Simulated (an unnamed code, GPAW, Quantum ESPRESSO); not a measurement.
# Monolayer Nb2CS2: surface electronic structure, part 3 of 6

How far below the vacuum do the levels of monolayer Nb2CS2 lie, and where along the normal do they sit?

unnamed code, Quantum ESPRESSO 7.5 and GPAW 26.7.0; DFT, PBEsol, plane-wave PAW, default files, scalar-relativistic (the session's first sound run).

So far, work function, upper face (eV): step 2 (relaxing the atoms) 5.90; step 3 (bands by layer) 5.62.

## (4) Quantum ESPRESSO: self-consistent run

This step: DFT, PBEsol, plane waves, ultrasoft GBRV pseudopotentials, scalar-relativistic (Quantum ESPRESSO 7.5).

The main run's cell is run in Quantum ESPRESSO, with other potentials, to see which digits hang on the program.

File scf.in:

```
&control
  calculation = 'scf'
  prefix = 'pes'
  outdir = './tmp'
  pseudo_dir = './pp'
  tprnfor = .true.
/
&system
  ibrav = 0
  nat = 5
  ntyp = 3
  ecutwfc = 40.0
  ecutrho = 200.0
  occupations = 'smearing'
  nbnd = 29
  smearing = 'fd'
  degauss = 0.00147
/
&electrons
  conv_thr = 3e-08
  mixing_beta = 0.3
  electron_maxstep = 120
  mixing_mode = 'local-TF'
/
ATOMIC_SPECIES
S 32.0600 s_pbesol_v1.4.uspp.F.UPF
Nb 92.9064 nb_pbesol_v1.uspp.F.UPF
C 12.0110 c_pbesol_v1.2.uspp.F.UPF
CELL_PARAMETERS angstrom
 3.269000000 0.000000000 0.000000000
 -1.634500000 2.831037045 0.000000000
 0.000000000 0.000000000 20.692302000
ATOMIC_POSITIONS crystal
S 0.666666667 0.333333333 0.634866179
Nb 0.333333333 0.666666667 0.556313200
C 0.000000000 -0.000000000 0.500000000
Nb 0.666666667 0.333333333 0.443686800
S 0.333333333 0.666666667 0.365133821
K_POINTS automatic
12 12 1 0 0 0
```

The run is started by

```console
$ OMP_NUM_THREADS=1 mpirun -n 4 pw.x -nk 4 -in scf.in > scf.out
```

The log of the run:

```text
Program PWSCF v.7.5 starts

     This program is part of the open-source Quantum ESPRESSO suite
     for quantum simulation of materials; please cite
         "P. Giannozzi et al., J. Phys.:Condens. Matter 21 395502 (2009);
         "P. Giannozzi et al., J. Phys.:Condens. Matter 29 465901 (2017);
         "P. Giannozzi et al., J. Chem. Phys. 152 154105 (2020);
          URL
     in publications or presentations arising from this work. More details at

     Parallel version (MPI & OpenMP), running on       4 processor cores
     Number of MPI processes:                 4
     Threads/MPI process:                     1

     MPI processes distributed on     1 nodes
     226905 MiB available memory on the printing compute node when the environment starts

     Current dimensions of program PWSCF are:
     Max number of different atomic species (ntypx) = 10
     Max number of k-points (npk) =  40000
     Max angular momentum in pseudopotentials (lmaxx) =  4
     Message from routine setup:
     using ibrav=0 with symmetry is DISCOURAGED, use correct ibrav instead

     K-points division:     npool     =       4
     Subspace diagonalization in iterative solution of the eigenvalue problem:
     a serial algorithm will be used

     G-vector sticks info
     --------------------
     sticks:   dense  smooth     PW     G-vecs:    dense   smooth      PW
     Sum         517     421    121                61581    44293    7407

     Using Slab Decomposition

     bravais-lattice index     =            0
     lattice parameter (alat)  =       6.1775  a.u.
     unit-cell volume          =    1292.3076 (a.u.)^3
     number of atoms/cell      =            5
     number of atomic types    =            3
     number of electrons       =        42.00
     number of Kohn-Sham states=           29
     kinetic-energy cutoff     =      40.0000  Ry
     charge density cutoff     =     200.0000  Ry
     scf convergence threshold =      3.0E-08
     mixing beta               =       0.3000
     number of iterations used =            8  local-TF  mixing
     Exchange-correlation= SLA  PW   PSX  PSC
                           (   1   4  10   8   0   0   0)

     celldm(1)=   6.177515  celldm(2)=   0.000000  celldm(3)=   0.000000
     celldm(4)=   0.000000  celldm(5)=   0.000000  celldm(6)=   0.000000

     crystal axes: (cart. coord. in units of alat)
               a(1) = (   1.000000   0.000000   0.000000 )
               a(2) = (  -0.500000   0.866025   0.000000 )
               a(3) = (   0.000000   0.000000   6.329857 )

     reciprocal axes: (cart. coord. in units 2 pi/alat)
               b(1) = (  1.000000  0.577350 -0.000000 )
               b(2) = (  0.000000  1.154701  0.000000 )
               b(3) = (  0.000000 -0.000000  0.157981 )

     PseudoPot. # 1 for S  read from file:
     ./pp/s_pbesol_v1.4.uspp.F.UPF
     Pseudo is Ultrasoft + core correction, Zval =  6.0
     Generated by new atomic code, or converted to UPF format
     Using radial grid of  907 points,  6 beta functions with:
                l(1) =   0
                l(2) =   0
                l(3) =   1
                l(4) =   1
                l(5) =   2
                l(6) =   2
     Q(r) pseudized with  8 coefficients,  rinner =    1.300   1.300   1.300
                                                       1.300   1.300

     PseudoPot. # 2 for Nb read from file:
     ./pp/nb_pbesol_v1.uspp.F.UPF
     Pseudo is Ultrasoft + core correction, Zval = 13.0
     Generated by new atomic code, or converted to UPF format
     Using radial grid of  887 points,  6 beta functions with:
                l(1) =   0
                l(2) =   0
                l(3) =   1
                l(4) =   1
                l(5) =   2
                l(6) =   2
     Q(r) pseudized with  6 coefficients,  rinner =    1.000   1.000   1.000
                                                       1.000   1.000

     PseudoPot. # 3 for C  read from file:
     ./pp/c_pbesol_v1.2.uspp.F.UPF
     Pseudo is Ultrasoft + core correction, Zval =  4.0
     Generated by new atomic code, or converted to UPF format
     Using radial grid of  721 points,  4 beta functions with:
                l(1) =   0
                l(2) =   0
                l(3) =   1
                l(4) =   1
     Q(r) pseudized with  8 coefficients,  rinner =    1.100   1.100   1.100

     atomic species   valence    mass     pseudopotential
     S                 6.00    32.06000     S ( 1.00)
     Nb               13.00    92.90640     Nb( 1.00)
     C                 4.00    12.01100     C ( 1.00)

     12 Sym. Ops., with inversion, found

   Cartesian axes

     site n.     atom                  positions (alat units)
         1        S      tau(   1) = (   0.5000000   0.2886751   4.0186120  )
         2        Nb     tau(   2) = (  -0.0000000   0.5773503   3.5213829  )
         3        C      tau(   3) = (   0.0000000   0.0000000   3.1649284  )
         4        Nb     tau(   4) = (   0.5000000   0.2886751   2.8084739  )
         5        S      tau(   5) = (  -0.0000000   0.5773503   2.3112448  )

     number of k points=    19  Fermi-Dirac smearing, width (Ry)=  0.0015
                       cart. coord. in units 2pi/alat
        k(    1) = (   0.0000000   0.0000000   0.0000000), wk =   0.0138889
        k(    2) = (   0.0000000   0.0962250   0.0000000), wk =   0.0833333
        k(    3) = (   0.0000000   0.1924501   0.0000000), wk =   0.0833333
        k(    4) = (   0.0000000   0.2886751   0.0000000), wk =   0.0833333
        k(    5) = (   0.0000000   0.3849002   0.0000000), wk =   0.0833333
        k(    6) = (   0.0000000   0.4811252   0.0000000), wk =   0.0833333
        k(    7) = (   0.0000000  -0.5773503   0.0000000), wk =   0.0416667
        k(    8) = (   0.0833333   0.1443376   0.0000000), wk =   0.0833333
        k(    9) = (   0.0833333   0.2405626   0.0000000), wk =   0.1666667
        k(   10) = (   0.0833333   0.3367877   0.0000000), wk =   0.1666667
        k(   11) = (   0.0833333   0.4330127   0.0000000), wk =   0.1666667
        k(   12) = (   0.0833333   0.5292377   0.0000000), wk =   0.1666667
        k(   13) = (   0.1666667   0.2886751   0.0000000), wk =   0.0833333
        k(   14) = (   0.1666667   0.3849002   0.0000000), wk =   0.1666667
        k(   15) = (   0.1666667   0.4811252   0.0000000), wk =   0.1666667
        k(   16) = (   0.1666667   0.5773503   0.0000000), wk =   0.0833333
        k(   17) = (   0.2500000   0.4330127   0.0000000), wk =   0.0833333
        k(   18) = (   0.2500000   0.5292377   0.0000000), wk =   0.1666667
[...]
estimated scf accuracy    <       0.00027964 Ry

     iteration # 11     ecut=    40.00 Ry     beta= 0.30
     Davidson diagonalization with overlap
     ethr =  6.66E-07,  avg # of iterations =  2.6

     negative rho (up, down):  2.807E-03 0.000E+00

     total energy              =    -295.70519465 Ry
     estimated scf accuracy    <       0.00012833 Ry

     iteration # 12     ecut=    40.00 Ry     beta= 0.30
     Davidson diagonalization with overlap
     ethr =  3.06E-07,  avg # of iterations =  1.7

     negative rho (up, down):  2.836E-03 0.000E+00

     total energy              =    -295.70521598 Ry
     estimated scf accuracy    <       0.00002023 Ry

     iteration # 13     ecut=    40.00 Ry     beta= 0.30
     Davidson diagonalization with overlap
     ethr =  4.82E-08,  avg # of iterations =  2.9

     negative rho (up, down):  2.875E-03 0.000E+00

     total energy              =    -295.70521916 Ry
     estimated scf accuracy    <       0.00001373 Ry

     iteration # 14     ecut=    40.00 Ry     beta= 0.30
     Davidson diagonalization with overlap
     ethr =  3.27E-08,  avg # of iterations =  2.0

     negative rho (up, down):  2.875E-03 0.000E+00

     total energy              =    -295.70521845 Ry
     estimated scf accuracy    <       0.00000853 Ry

     iteration # 15     ecut=    40.00 Ry     beta= 0.30
     Davidson diagonalization with overlap
     ethr =  2.03E-08,  avg # of iterations =  2.0

     negative rho (up, down):  2.860E-03 0.000E+00

     total energy              =    -295.70521938 Ry
     estimated scf accuracy    <       0.00000072 Ry

     iteration # 16     ecut=    40.00 Ry     beta= 0.30
     Davidson diagonalization with overlap
     ethr =  1.71E-09,  avg # of iterations =  3.1

     negative rho (up, down):  2.857E-03 0.000E+00

     End of self-consistent calculation

          k = 0.0000 0.0000 0.0000 (  5575 PWs)   bands (ev):

   -53.6267 -53.5269 -30.0543 -29.5583 -29.5583 -29.4702 -29.4643 -29.4643
   -12.0207 -11.6044  -9.3338  -4.7044  -2.9575  -2.9575  -1.7299  -0.2335
    -0.2335  -0.0864   0.9349   0.9349   1.7132   1.8052   1.8052   3.3376
     3.3376   3.9942   4.7019   4.7019   6.4213

          k = 0.0000 0.0962 0.0000 (  5537 PWs)   bands (ev):

   -53.6220 -53.5252 -30.0445 -29.6094 -29.5707 -29.4923 -29.4665 -29.4546
   -11.9138 -11.5371  -9.3417  -4.5532  -3.1744  -2.8913  -1.4679  -0.8914
    -0.2053   0.1191   0.5116   0.6077   1.3423   2.0391   2.2197   3.3467
     3.5006   4.2560   4.6090   4.7228   6.5888

          k = 0.0000 0.1925 0.0000 (  5499 PWs)   bands (ev):

   -53.6089 -53.5208 -30.0208 -29.7188 -29.6026 -29.5633 -29.4746 -29.4428
   -11.6183 -11.3496  -9.3635  -4.1470  -3.4273  -2.7351  -1.7462  -1.1900
    -0.6087  -0.2789   0.2467   0.3286   0.8317   2.2276   2.5910   3.4728
     4.0358   4.1531   4.7146   5.3211   7.0170

          k = 0.0000 0.2887 0.0000 (  5515 PWs)   bands (ev):

   -53.5902 -53.5157 -30.0034 -29.8479 -29.6431 -29.6411 -29.4885 -29.4470
   -11.2115 -11.0876  -9.3704  -3.8328  -3.2468  -2.6081  -2.4542  -1.9317
    -0.9683  -0.4681  -0.0122   0.3025   0.3383   2.4885   2.9435   3.5847
     4.2666   4.5196   4.8045   6.2379   7.0880

          k = 0.0000 0.3849 0.0000 (  5529 PWs)   bands (ev):

   -53.5698 -53.5121 -30.0327 -29.9530 -29.6813 -29.6775 -29.5043 -29.4649
   -10.8438 -10.8097  -9.2764  -4.0442  -2.9410  -2.7386  -2.6076  -2.4248
    -1.5117  -0.5140  -0.1605  -0.0948   0.3929   2.9747   3.3090   3.6847
     4.4602   4.5955   5.2946   6.8050   7.4011

          k = 0.0000 0.4811 0.0000 (  5520 PWs)   bands (ev):

   -53.5528 -53.5116 -30.0997 -30.0082 -29.7082 -29.6650 -29.5167 -29.4903
[...]
4.4152   4.8703   5.6042   7.0374   7.5115

          k = 0.0000-0.5774 0.0000 (  5532 PWs)   bands (ev):

[...]
4.5465   4.8955   5.7024   6.9152   7.3311

          k = 0.0833 0.1443 0.0000 (  5503 PWs)   bands (ev):

[...]
3.8023   4.2927   4.6060   5.0909   6.8846

          k = 0.0833 0.2406 0.0000 (  5496 PWs)   bands (ev):

[...]
4.1954   4.3236   4.5953   5.9190   7.2472

          k = 0.0833 0.3368 0.0000 (  5521 PWs)   bands (ev):

[...]
4.3336   4.5935   5.0176   6.5486   7.2673

          k = 0.0833 0.4330 0.0000 (  5536 PWs)   bands (ev):

[...]
4.4963   4.7939   5.3809   6.9539   7.5126

          k = 0.0833 0.5292 0.0000 (  5550 PWs)   bands (ev):

[...]
4.7145   4.8682   5.5321   7.0955   7.4366

          k = 0.1667 0.2887 0.0000 (  5512 PWs)   bands (ev):

[...]
4.3567   4.6265   4.7849   6.3441   7.3124

          k = 0.1667 0.3849 0.0000 (  5532 PWs)   bands (ev):

[...]
4.6733   4.8124   5.3226   6.5552   7.2335

          k = 0.1667 0.4811 0.0000 (  5531 PWs)   bands (ev):

[...]
4.7401   4.9485   5.5644   6.9845   7.1376

          k = 0.1667 0.5774 0.0000 (  5516 PWs)   bands (ev):

[...]
4.7293   5.0357   5.6123   6.8671   7.4088

          k = 0.2500 0.4330 0.0000 (  5528 PWs)   bands (ev):

[...]
-10.4648 -10.4546  -9.1912  -3.8275  -3.3009  -2.8253  -2.6439  -2.0324
    -1.6274  -1.5962  -1.1144  -0.7395   1.8499   2.0166   3.9190   4.0479
     4.6470   4.9430   6.1398   6.5071   7.0297

          k = 0.2500 0.5292 0.0000 (  5516 PWs)   bands (ev):

   -53.5332 -53.5159 -30.0343 -29.9726 -29.8883 -29.6877 -29.5636 -29.5038
   -10.3539 -10.3140  -9.1123  -3.9136  -3.3729  -2.8399  -2.6919  -1.8984
    -1.8636  -1.5197  -1.2740  -1.0323   1.8265   2.6516   3.4599   4.1633
     4.5751   4.9076   6.3645   6.6075   7.3419

          k = 0.3333 0.5774 0.0000 (  5496 PWs)   bands (ev):

   -53.5229 -53.5229 -29.9817 -29.9607 -29.9607 -29.7158 -29.5327 -29.5327
   -10.2713 -10.2713  -9.1275  -3.4531  -3.4531  -3.0717  -2.9852  -1.8307
    -1.5683  -1.5683  -1.3984  -1.3984   2.5686   2.6183   2.6183   4.4416
     4.4416   4.7696   6.3637   7.0435   7.5078

     the Fermi energy is     1.8353 ev

!    total energy              =    -295.70521957 Ry
     estimated scf accuracy    <          6.6E-09 Ry
     smearing contrib. (-TS)   =      -0.00042121 Ry
     internal energy E=F+TS    =    -295.70479836 Ry

     The total energy is F=E-TS. E is the sum of the following terms:
     one-electron contribution =   -2153.10228946 Ry
     hartree contribution      =    1079.26580493 Ry
     xc contribution           =     -56.98544632 Ry
     ewald contribution        =     835.11713248 Ry

     convergence has been achieved in  16 iterations

     negative rho (up, down):  2.857E-03 0.000E+00

     Forces acting on atoms (cartesian axes, Ry/au):

     atom    1 type  1   force =     0.00000000    0.00000000   -0.00098401
     atom    2 type  2   force =    -0.00000000   -0.00000000    0.01302151
     atom    3 type  3   force =    -0.00000000    0.00000000    0.00000000
     atom    4 type  2   force =    -0.00000000   -0.00000000   -0.01302151
     atom    5 type  1   force =     0.00000000    0.00000000    0.00098401

     Total force =     0.018468     Total SCF correction =     0.000360

     XML data file, charge density, pseudopotentials, collected wavefunctions

     Called by init_run:

     Called by electrons:

     Called by c_bands:

     Called by *egterg:

     Called by h_psi:

     General routines

     Parallel routines

=------------------------------------------------------------------------------=
   JOB DONE.
=------------------------------------------------------------------------------=
```

Numbers from this step:

```
free energy  : -4023.2745 eV
Fermi energy : 1.835 eV
```

## (5) Quantum ESPRESSO: planar potential

pp.x writes the bare plus Hartree potential and average.x takes its planar mean, whose flat part in the vacuum is the vacuum level.

File pp.in:

```
&inputpp
  prefix = 'pes'
  outdir = './tmp'
  filplot = 'v.dat'
  plot_num = 11
/
```

File average.in:

```
1
v.dat
1.0
400
3
3.779
```

The run is started by

```console
$ OMP_NUM_THREADS=1 pp.x -in pp.in > pp.out
$ OMP_NUM_THREADS=1 average.x < average.in > average.out
```

The log of the run:

```text
[banner, memory and clock lines left out]
Program POST-PROC v.7.5 starts

          URL

     ./tmp/pes.save/

     IMPORTANT: XC functional enforced from input :
     Exchange-correlation= PBESOL
                           (   1   4  10   8   0   0   0)
     Any further DFT definition will be discarded
     Please, verify this is what you really want

     G-vector sticks info

     negative rho (up, down):  2.857E-03 0.000E+00

     Calling punch_plot, plot_num =  11
     Writing data to file  v.dat
     Message from routine chdens:
     namelist plot not found or invalid, exiting
```

This step gave:

```yaml
work_function_upper_face: 5.623 eV
work_function_lower_face: 5.623 eV
```

From the Fermi level. Table of planar mean, electrostatic potential by z:

z (Å), planar mean, electrostatic potential (eV) and a bar from the least value:
```
      0.0        5.6 ##############################
      0.5        5.6 ##############################
      1.0        5.6 ##############################
      1.5        5.6 ##############################
      2.0        5.6 ##############################
      2.5        5.6 ##############################
      3.0        5.6 ##############################
      3.5        5.6 ##############################
      4.0        5.6 ##############################
      4.5        5.6 ##############################
      5.0        5.6 ##############################
      5.5        5.6 ##############################
      6.0        5.3 ##############################
      6.5        3.9 ############################
      7.0       -2.5 ######################
      7.5      -12.4 #############
      8.0       -7.8 #################
      8.5       -8.0 #################
      9.0      -24.2 ##
      9.5      -20.5 ######
     10.0       -9.3 ################
     10.5       -9.8 ################
     11.0      -14.2 ############
     11.5      -26.5 
     12.0      -13.8 ############
     12.5       -5.4 ####################
     13.0      -12.2 #############
     13.5       -7.2 ##################
     14.0        2.5 ###########################
     14.5        5.0 #############################
     15.0        5.5 ##############################
     15.5        5.6 ##############################
     16.0        5.6 ##############################
     16.5        5.6 ##############################
     17.0        5.6 ##############################
     17.5        5.6 ##############################
     18.0        5.6 ##############################
     18.5        5.6 ##############################
     19.0        5.6 ##############################
     19.5        5.6 ##############################
     20.0        5.6 ##############################
     20.5        5.6 ##############################
```

[end of part 3 of 6]

[Logs are printed without paths, hosts, clocks, repeated set-up lines and the standing remarks that a program may print on its own settings, such as how far it seeks lower states.]

[Hosts, paths, dates, database ids (printed as entryN), source tags and the programs' standing remarks are cut or masked in the printed files.]

[Maps of the electrostatic potential energy from the unnamed code leave out the sawtooth potential of an applied field or a dipole correction, so their vacuum need not be flat; work functions include it.]
